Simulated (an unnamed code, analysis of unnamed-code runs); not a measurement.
# H2 (N–V–N)⁻ centre in diamond: zero-phonon line, lattice coupling and the share of light in the line

I want to check a supercell calculation of the H2 centre, a vacancy between two nitrogen atoms with one extra electron, which absorbs and emits in the near infrared. Anyone who wants to identify it in a spectrum, or use it as a source of narrow-band photons, needs to know where its sharp line lies and how much of the emission the phonons take away. Two vertical energies and one set of atomic shifts should be enough for an estimate.

## Two displaced parabolas

I follow the atoms along the straight path between the two relaxed structures. With the mass-weighted length

$$\Delta Q^2=\sum_i m_i|\Delta\mathbf R_i|^2$$

the kinetic energy is $\dot Q^2/2$ and no separate mass is needed. I take both energy curves as harmonic, because the shifts are small against a bond length, and give them the same curvature, because only one electron out of many has changed its level:

$$E_g=\tfrac12\omega^2Q^2,\qquad E_e=E_0+\tfrac12\omega^2(Q-\Delta Q)^2 .$$

With equal curvature the zero-point energies cancel, so $E_0$ is the zero-phonon energy. The electron jumps while the atoms stand still, at $Q=0$ in absorption and at $Q=\Delta Q$ in emission:

$$E_{\rm abs}=E_0+\lambda,\qquad E_{\rm em}=E_0-\lambda,\qquad \lambda=\tfrac12\omega^2\Delta Q^2\equiv S\hbar\omega .$$

Half the sum gives $E_0$, and half the difference gives $\lambda$.

## The share without phonons

At low temperature emission starts from the lowest level $|0'\rangle$ of the displaced parabola. With the lowering operator $a$ of the ground-state parabola,

$$a|0'\rangle=\alpha|0'\rangle,\qquad \alpha=\sqrt{\frac{\omega}{2\hbar}}\,\Delta Q,\qquad \alpha^2=S .$$

Projecting on level $n$, with $c_n=\langle n|0'\rangle$, gives $\sqrt{n+1}\,c_{n+1}=\alpha c_n$, hence $c_n=c_0\alpha^n/\sqrt{n!}$. Normalisation requires $|c_0|^2\sum_n S^n/n!=|c_0|^2e^{S}=1$, so

$$|c_n|^2=e^{-S}\frac{S^n}{n!},\qquad W_0=e^{-S}.$$

The mean of $n$ is $S$, which puts the mean of this distribution at $E_0-S\hbar\omega=E_{\rm em}$, as it should be.

At finite temperature I spread the coupling over many modes near $\hbar\omega$, each with a small $S_i$. A mode in level $n$ stays there with the amplitude

$$\langle n|e^{\alpha_i(a^\dagger-a)}|n\rangle\simeq1-\tfrac12S_i(2n+1),$$

and therefore with probability $1-S_i(2n+1)$. The thermal mean is $\bar n=1/(e^{\hbar\omega/k_BT}-1)$, so $2\bar n+1=\coth(\hbar\omega/2k_BT)$. The product over all modes is

$$W(T)=\exp\!\left[-S\coth\frac{\hbar\omega}{2k_BT}\right].$$

Replacing a real band by one frequency has a definite sign. If mode $i$ is displaced by $q_i$, the true coupling is $\sum_i\omega_iq_i^2/2\hbar$, while $2\lambda=\sum_i\omega_i^2q_i^2$ and $\Delta Q^2=\sum_iq_i^2$. The Cauchy–Schwarz inequality then gives

$$\sum_iS_i\le\frac{\sqrt{2\lambda}\,\Delta Q}{2\hbar}=S .$$

For given $\lambda$ and $\Delta Q$, one effective mode can only overstate the coupling.

## Numbers

The energies are computed with HSE06 on structures relaxed with PBE. Starting structures of one or more of the runs came from the Crystallography Open Database.

| quantity | symbol | value | unit | origin |
| --- | --- | --- | --- | --- |
| vertical absorption energy (ΔSCF at the ground-state structure) | $E_{\rm abs}$ | 1.484 | eV | computed [1] |
| vertical emission energy (ΔSCF at the excited-state structure) | $E_{\rm em}$ | 1.148 | eV | computed [1] |
| sum of m∣ΔR∣² over the other 57 atoms | $Q_2^2$ | 0.04813 | u Å² | computed [2] |
| temperature | $T$ | 200 | K | chosen condition |

[1] Computed: unnamed-code runs, post-processed, defect supercell, plane-wave PAW DFT, HSE06 on structures of PBE.

[2] Computed: unnamed code, plane-wave PAW DFT, PBE; Delta-SCF with one electron moved between two levels, relaxation of all atoms.

Constants: $e$ = 1.6022×10⁻¹⁹ C; $\hbar$ = 1.0546×10⁻³⁴ J s; $u$ = 1.6605×10⁻²⁷ kg; $k_B$ = 8.6173×10⁻⁵ eV/K; $hc$ = 1239.8 eV nm.

The vertical energies give

$$E_0=\frac{1.484+1.148}{2}\ \text{eV}=1.316\ \text{eV},\qquad \lambda=\frac{1.484-1.148}{2}\ \text{eV}=0.168\ \text{eV}.$$

For the displacement I list the atoms that move most.

Atoms that move most between the two relaxed structures (computed: unnamed code, plane-wave PAW DFT, PBE; Delta-SCF with one electron moved between two levels, relaxation of all atoms):

| atom | m (u) | ∣ΔR∣ (Å) | m∣ΔR∣² (u Å²) |
| --- | --- | --- | --- |
| C | 12.0 | 0.0673 | 0.0544 |
| C | 12.0 | 0.0670 | 0.0540 |
| C | 12.0 | 0.0418 | 0.0210 |
| C | 12.0 | 0.0418 | 0.0210 |
| N | 14.0 | 0.0285 | 0.0114 |
| N | 14.0 | 0.0284 | 0.0113 |

The last column sums to $Q_1^2=0.1731\ u\,\text{Å}^2$. The other 57 atoms add about a fifth of the total, a tail that the cell boundary must affect.

$$\Delta Q=\sqrt{0.1731+0.04813}\ u^{1/2}\text{Å}=0.470\ u^{1/2}\text{Å}$$

Solving $\lambda=\frac12\omega^2\Delta Q^2$ for the mode energy, with $\lambda$ in eV and one factor $e$ left in the denominator by the conversion from joules,

$$\hbar\omega=\frac{\hbar\sqrt{2\lambda}}{\Delta Q}=\frac{10^3}{0.470}\sqrt{\frac{2\times0.168\times(1.0546\times10^{-34})^2}{1.6605\times10^{-27}\times10^{-20}\times1.6022\times10^{-19}}}\ \text{meV}=79.7\ \text{meV}.$$

This lies inside the phonon band of diamond. Then

$$S=\frac{168\ \text{meV}}{79.7\ \text{meV}}=2.11,\qquad W_0=e^{-2.11}=0.121 .$$

At 200 K, $2k_BT=0.03447$ eV, and

$$W(200\ \text{K})=\exp\!\left[-2.11\coth\frac{0.0797}{0.03447}\right]=0.116 .$$

The wavelength of the line is

$$\lambda_0=\frac{1239.8\ \text{eV nm}}{1.316\ \text{eV}}=942.1\ \text{nm}.$$

These weights are shares of the transition strength. The rate of spontaneous emission also carries the cube of the photon energy, which favours the sharp line over its sideband. The mean of the distribution lies about an eighth below $E_0$, so the share of emitted photons is roughly half as large again, about 0.17 to 0.18.

## What the comparison tells me

| quantity | estimate | reference | unit | estimate less reference |
| --- | --- | --- | --- | --- |
| mean of the vertical energies against the difference of the two relaxed total energies | 1.316 | 1.303 (a) | eV | +0.013 (+1.0 %) |
| relaxation energy against the excited state's own (absorption less zero-phonon line) | 0.168 | 0.180 (a) | eV | −0.012 (−6.7 %) |
| zero-phonon line against the measured line | 1.316 | 1.25 (b) | eV | +0.066 (+5.3 %) |

(a) Full calculation, as in [1].

(b) Measured: "NV- - N+ pair centre in 1b diamond" (2018, arXiv:1807.08889); optical spectroscopy, quoted from literature; H2 (negatively charged nitrogen pair plus vacancy) zero-phonon line.

The first two rows are one test, not two. Subtracting the relaxed energy difference from the mean gives the same quantity as the second row with its sign reversed; the last digits differ by rounding. The relaxation energy is 0.180 eV on the excited curve and, from the relaxed energy difference less the vertical emission energy, about 0.16 eV on the ground curve.

Unequal curvature would explain this, but so would the PBE structures. Let the HSE06 minima lie outside the PBE ones by $a$ in the ground state and $b$ in the excited state. With equal curvatures the two relaxation energies still differ, by

$$\tfrac12\omega^2\left[(\Delta Q+b)^2-b^2-(\Delta Q+a)^2+a^2\right]=\omega^2\Delta Q\,(b-a).$$

A mismatch $b-a$ of less than a tenth of $\Delta Q$ is enough, a few thousandths of an ångström for the atoms that move most. I can't separate the two causes from these energies. Either choice of relaxation energy changes $W_0$ by less than a tenth of its value.

Against the measured line, a literature value quoted to two decimals, my estimate is 0.066 eV too high. The parabolas account for 0.013 eV of that; the remaining 0.053 eV is already in the full calculation. An error of this size is ordinary for a hybrid functional with one determinant. The small cell, sampled at the zone centre alone, lets neighbouring images of the defect interact and could matter as much, with a sign I can't argue. A Jahn–Teller effect is not a candidate, since a vacancy with two nitrogen and two carbon neighbours has too little symmetry for a degenerate level.

The share of light is less certain than the line position. Since $S\propto\Delta Q\sqrt\lambda$, a $\Delta Q$ too small by a tenth would raise $S$ by about 0.2 and lower $W_0$ by about a fifth. A small cell usually errs in this direction, while the single effective mode errs in the other. I therefore expect the line near 1.3 eV, a coupling of about two phonons, and between a tenth and a fifth of the photons in the line.

## Where the formula holds

- **Temperature.** The formula needs harmonic motion and linear coupling. It is nearly flat up to 200 K because $\hbar\omega$ is well above $k_BT$; real low-energy modes make the weight fall sooner. On further heating, changes of the mode frequencies between the two states broaden and shift the line.
- **Coupling.** The Poisson series holds for any $S$ within the harmonic model. For $S\ll1$ the sideband reduces to one-phonon processes. For $S\gg1$ the line is lost in a broad, nearly Gaussian band, and large displacements bring in anharmonicity.
- **Size.** The result describes an isolated centre only once the cell holds the whole distortion. For 64 sites that is doubtful, and larger cells or an embedding in the lattice vibrations of the host must take over.
- **Doping.** Donors must keep the centre negative; without them it becomes the neutral H3 centre, with different energies. At high nitrogen content, strain and electric fields spread the line positions from centre to centre, and the ensemble line takes its width from that disorder.

Measured cost of this study's runs, whether or not they are used above (unnamed code, cutoff 420 eV), all on 2 threads of Intel Xeon Platinum 8375C at 2.90GHz (Ice Lake), shared host:

| run | level | formula | atoms | charge | k-mesh | runs | wall time |
| --- | --- | --- | --- | --- | --- | --- | --- |
| cell relaxation | PBE | C | 2 | 0 | 13×13×13 | 1 | 1.6 s |
| relaxation of atoms | PBE, spin-polarised | C61N2 | 63 | -1 | 1×1×1 | 1 | 20 s |
| SCF, from a saved state | HSE06, spin-polarised | C61N2 | 63 | -1 | 1×1×1 | 4 | 50 to 63 s each |
| SCF, from a saved state | PBE, spin-polarised | C61N2 | 63 | -1 | 1×1×1 | 1 | 2.6 s |
| relaxation of atoms, from a saved state | PBE, spin-polarised | C61N2 | 63 | -1 | 1×1×1 | 1 | 20 s |

Each time is that of one step. Some steps read the files of earlier runs, which need not all be listed here.
